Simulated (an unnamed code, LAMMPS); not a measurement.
## Amorphous 71GeO2-29Lu2O3 (mol %) (61 atoms): a reference run and its variants

Density of this cell: 5.85 g/cm³. The cell holds 61 atoms: 12 Ge, 10 Lu and 39 O. Cell: a = 9.728 Å, b = 9.728 Å, c = 9.728 Å, α = 90.0°, β = 90.0°, γ = 90.0°. 61 atoms (12 Ge, 10 Er, 39 O) placed at random at 5.59 g/cm³, melted at 5000 K for 10 ps at fixed volume with the Morse and Coulomb pair potential with partial charges (Pedone, Malavasi, Menziani, Cormack and Segre, J. Phys. Chem. B 110, 11780 (2006)). Quenched from 5000 K to 300 K at 20 K/ps and fixed volume, held 10 ps at zero pressure, then minimised at fixed cell. Then Er was replaced by Lu and the cell scaled by 1.003 (the potential has no terms for the new elements, so the cell is a start for a DFT relaxation).

Geometry: as in the input.

Reference run: Kohn-Sham DFT, PBE, PAW (set soft_2), plane waves (unnamed code), cutoff 420 eV, Γ point, fixed occupations.

| Property | Result |
| --- | --- |
| r.m.s. force component | 0.9484 eV/Å |
| pressure | 1.199 GPa |
| gap (highest filled to lowest empty level) | 2.257 eV |
| SCF cycles | 11 |
| time | 10 s on 4 threads of Intel Xeon Platinum 8559C (Emerald Rapids), shared host |

Q: Estimate how much each variant changes the results, and its time and memory.
- functional r2SCAN (500 eV)
- support functions medium
- cutoff 500 eV
- support functions low
- repeat of the reference

Differences are against the plane-wave reference (Kohn-Sham DFT, PBE, PAW (set soft_2), plane waves), whose r.m.s. force component is 0.948 eV/Å. Energies are set beside the reference only for runs with its functional, potentials and electron count. The program adds a Pulay correction for the finite basis to its stress, so pressure follows the cutoff otherwise than in a code without one. Times are for 4 threads of Intel Xeon Platinum 8559C (Emerald Rapids), shared host. The reference's time includes ELF and grids, which some other runs skip.

```
                       run  Δ force, r.m.s. (meV/Å)  share of r.m.s. force (%)  Δ energy (meV/atom)  Δ pressure (GPa)  Δ gap (eV)  cycles     time  host memory (GiB)
                 reference                        -                          -                    -                 -           -      11     10 s                1.5
functional r2SCAN (500 eV)                      164                       17.3                    -             -5.09       0.531      11     23 s                2.7
  support functions medium                     4.88                      0.514                -7.11           -0.0741      8.0e-4      26  3.6 min                2.7
             cutoff 500 eV                     1.11                      0.117                -4.32           -0.0143      0.0013      11     10 s                1.7
     support functions low                     4.84                      0.510                -7.10           -0.0744      9.0e-4      23  3.2 min                2.7
   repeat of the reference                        0                          0                    0                 0           0      11    9.2 s                1.5
```

The change to functional r2SCAN (500 eV) moves the forces by 164 meV/Å r.m.s. (17 %). Among numerical settings the force difference runs from 1.1 meV/Å (cutoff 500 eV) to 4.9 meV/Å (support functions medium). At 61 atoms the fastest of the runs at a preset level, support functions low, takes roughly 19 times the time of plane waves (whose run also made extra analyses, so the like-for-like ratio is larger), in 23 SCF cycles against 11. Differences between support functions and plane waves include what basis error the plane-wave run still has. 

[Logs are printed without paths, hosts, clocks, repeated set-up lines and the standing remarks that a program may print on its own settings, such as how far it seeks lower states.]

[Hosts, paths, dates, database ids (printed as entryN), source tags and the programs' standing remarks are cut or masked in the printed files.]
